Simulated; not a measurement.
# LiEu4B3N6: parallel and opposed starts

Does LiEu4B3N6 prefer parallel or opposed moments?

Main program and level: unnamed code; LDA with U = 3.6 eV on Eu f; plane-wave spin-polarised DFT, collinear, default PAW files, self-consistent single point.

Report form: the programs' logs are mostly left out.

## (1) Set-up

The structure is cubic, space group Im-3m (No. 229). Conventional cell: a = 7.425 Å, b = 7.425 Å, c = 7.425 Å, α = 90.00°, β = 90.00°, γ = 90.00°. Nearest to Li lie 6 N at 2.35 Å. Nearest to Eu lie 6 N at 2.67 Å and 6 B at 3.22 Å and 2 Li at 3.22 Å. Nearest to B lie 2 N at 1.37 Å and 8 Eu at 3.22 Å. Nearest to N lie 1 B at 1.37 Å and 1 Li at 2.35 Å and 4 Eu at 2.67 Å. Farther neighbours and most contacts between anions are not listed.

Coordinates:

```
Li Eu B N
1.0
    -3.71250    3.71250    3.71250
     3.71250   -3.71250    3.71250
     3.71250    3.71250   -3.71250
Li Eu B N
1 4 3 6
Direct
  0.00000 0.00000 0.00000
  0.50000 0.50000 0.50000
  0.50000 0.00000 0.00000
  0.00000 0.00000 0.50000
  0.00000 0.50000 0.00000
  0.00000 0.50000 0.50000
  0.50000 0.00000 0.50000
  0.50000 0.50000 0.00000
  0.00000 0.31600 0.31600
  0.31600 0.00000 0.31600
  0.00000 0.68400 0.68400
  0.68400 0.00000 0.68400
  0.31600 0.31600 0.00000
  0.68400 0.68400 0.00000
```

## (2) Run 1 (ferro ++++)

A self-consistent run from these starting moments shows which magnetic state they lead to.

All moments start parallel, the simplest order.

Contents of input.yaml:

```yaml
crystal:
  lattice:
    - [-3.7125, 3.7125, 3.7125]
    - [3.7125, -3.7125, 3.7125]
    - [3.7125, 3.7125, -3.7125]
  atoms:
    - { symbol: Li, position: [0.0, 0.0, 0.0] }
    - { symbol: Eu, position: [0.5, 0.5, 0.5], spin: 7.0 }
    - { symbol: Eu, position: [0.5, 0.0, 0.0], spin: 7.0 }
    - { symbol: Eu, position: [0.0, 0.0, 0.5], spin: 7.0 }
    - { symbol: Eu, position: [0.0, 0.5, 0.0], spin: 7.0 }
    - { symbol: B, position: [0.0, 0.5, 0.5] }
    - { symbol: B, position: [0.5, 0.0, 0.5] }
    - { symbol: B, position: [0.5, 0.5, 0.0] }
    - { symbol: "N", position: [0.0, 0.316, 0.316] }
    - { symbol: "N", position: [0.316, 0.0, 0.316] }
    - { symbol: "N", position: [0.0, 0.684, 0.684] }
    - { symbol: "N", position: [0.684, 0.0, 0.684] }
    - { symbol: "N", position: [0.316, 0.316, 0.0] }
    - { symbol: "N", position: [0.684, 0.684, 0.0] }
magnetization:
  spin_polarized: true
kpoints:
  mp_grid: { grid: [4, 4, 4] }
hamiltonian:
  xc: lda
  hubbard: { sites: [{ species: Eu, l: f, u_eff: 3.6 }] }
scf:
  occupations: { method: fermi_dirac, width: 0.1 }
  lower_state_search: "off"
checkpoint:
  write: ground.run
  compress: false
  write_wavefunctions: false
  write_every: 100000
```

Run with:

```
dft run input.yaml --threads 4 --pin off --max-ram 15360MiB --backend cpu --events-out ev --progress --plain --runs-dir out
```

The job ended after 12 s (4 threads of Arm Neoverse V1, shared host; peak memory 0.9 GiB).

Site moment by atom:

```
atom  site moment (μB)
 Li1              0.01
 Eu2              6.75
 Eu3              6.75
 Eu4              6.75
 Eu5              6.75
  B6              0.00
  B7              0.00
  B8              0.00
  N9             -0.03
 N10             -0.03
 N11             -0.03
 N12             -0.03
 N13             -0.03
 N14             -0.03
```

The run ends ferromagnetic, with moments up to 6.75 μB.

## (3) Start 2: antiferro ++−−

Opposed moments come next; the k mesh has the same density, so that energies compare.

Edit input.yaml of step 2 so:

```diff
@@ -9,4 +9,4 @@
     - { symbol: Eu, position: [0.5, 0.0, 0.0], spin: 7.0 }
-    - { symbol: Eu, position: [0.0, 0.0, 0.5], spin: 7.0 }
-    - { symbol: Eu, position: [0.0, 0.5, 0.0], spin: 7.0 }
+    - { symbol: Eu, position: [0.0, 0.0, 0.5], spin: -7.0 }
+    - { symbol: Eu, position: [0.0, 0.5, 0.0], spin: -7.0 }
     - { symbol: B, position: [0.0, 0.5, 0.5] }
```

Run time: 20 s. Hardware: 4 threads; peak memory 1.2 GiB; 78 s of CPU time.

Site moment by atom:

| atom | site moment (μB) |
| --- | --- |
| Li1 | 0.00 |
| Eu2 | 6.74 |
| Eu3 | 6.74 |
| Eu4 | -6.74 |
| Eu5 | -6.74 |
| B6 | 0.00 |
| B7 | 0.00 |
| B8 | 0.00 |
| N9 | 0.00 |
| N10 | 0.00 |
| N11 | 0.00 |
| N12 | 0.00 |
| N13 | 0.00 |
| N14 | 0.00 |

The run ends antiferromagnetic, with moments up to 6.74 μB, 3.70 meV an atom above the first run in free energy.

## (4) Order 3, typed as ferri +++−

Edit input.yaml of step 3 so:

```diff
@@ -9,3 +9,3 @@
     - { symbol: Eu, position: [0.5, 0.0, 0.0], spin: 7.0 }
-    - { symbol: Eu, position: [0.0, 0.0, 0.5], spin: -7.0 }
+    - { symbol: Eu, position: [0.0, 0.0, 0.5], spin: 7.0 }
     - { symbol: Eu, position: [0.0, 0.5, 0.0], spin: -7.0 }
```

Run time: 17 s. Hardware: 4 threads; peak memory 1.1 GiB.

Site moment by atom:

```
atom  site moment (μB)
 Li1              0.00
 Eu2              6.74
 Eu3              6.74
 Eu4              6.74
 Eu5             -6.74
  B6              0.00
  B7              0.00
  B8              0.00
  N9             -0.01
 N10             -0.01
 N11             -0.01
 N12             -0.01
 N13             -0.01
 N14             -0.01
```

The run ends ferrimagnetic, with moments up to 6.74 μB, 2.77 meV an atom above the first run in free energy.

## (5) Energies of the orders

Lowest of the starts tried; no proof of the ground state. Ranking, by row:

| typed order | final state | order kept | energy over the lowest (meV an atom) | energy (meV a magnetic atom) | largest moment (μB) | net moment (μB a cell) | atoms |
| --- | --- | --- | --- | --- | --- | --- | --- |
| ferro ++++ | ferromagnetic | yes | 0 | 0 | 6.748 | 27.99 | 14 |
| ferri +++- | ferrimagnetic | yes | 2.774 | 9.709 | 6.744 | 14 | 14 |
| antiferro ++-- | antiferromagnetic | yes | 3.703 | 12.96 | 6.74 | 0 | 14 |

## (6) Do the couplings give these energies?

Couplings from a run on the lowest state (constrained moments), the nearest shells, then any above a tenth of the largest J:

```
 pair  distance (Å)  mean J (meV)  range within the shell (meV)
Eu–Eu          3.71          1.45                             0
Eu–Eu          5.25        0.0900                         0.070
Eu–Eu          6.43        0.0642                         0.078
Eu–Eu          7.42        0.0181                             0
Eu–Eu          8.30       0.00442                             0
Eu–Eu          9.09       0.00291                             0
```

With E = −Σ J e·e over ordered pairs, summed pair by pair out to 10.50 Å, the orders cost (meV a magnetic atom):

```csv
typed order,self-consistent,from the couplings
ferro ++++,0.0,0.0
ferri +++-,9.7,10.0
antiferro ++--,13.0,13.3
```

## (7) Summary of results

| Item | Value |
| --- | --- |
| lowest state found | ferromagnetic (typed ferro ++++) |
| largest site moment in that state | 6.75 μB |
| net moment a cell in that state | 28.0 μB |
| next state | ferrimagnetic, 9.71 meV a magnetic atom higher |

In words: Of the runs that finished, the ferromagnetic state from the start «ferro ++++» lies lowest, with moments up to 6.75 μB, 9.7 meV a magnetic atom below the next, a ferrimagnetic state. The moments on Eu change by no more than 1 % between the orders, so they keep their size. The couplings rank the orders as the self-consistent runs do; the largest miss is 0.320 meV, on an order at 13.0 meV.

**Limits.** Only free energies at a smearing of 0.1 eV are compared; with states at the Fermi level the differences shift at zero width. Only 3 distinct end states were reached, which is no proof of the ground state: further patterns and wavevectors are not in the ranking. The cell is a database entry; whether it is the phase that this substance takes at low temperature was not checked, so the results belong to this structure alone. The program's own search for lower states was off in the run that this rests on. The 4f shell is half filled, so it carries no orbital moment to first order.

[Logs and program files are shortened in this print: banners, set-up blocks, solver, clock and traceback lines can be left out without a mark of their own.]

[Logs are printed without paths, hosts, clocks, repeated set-up lines and the standing remarks that a program may print on its own settings, such as how far it seeks lower states.]

[Hosts, paths, dates, database ids (printed as entryN), source tags and the programs' standing remarks are cut or masked in the printed files.]

[Where a cell is said to come from a database of computed structures, the database is the Materials Project.]
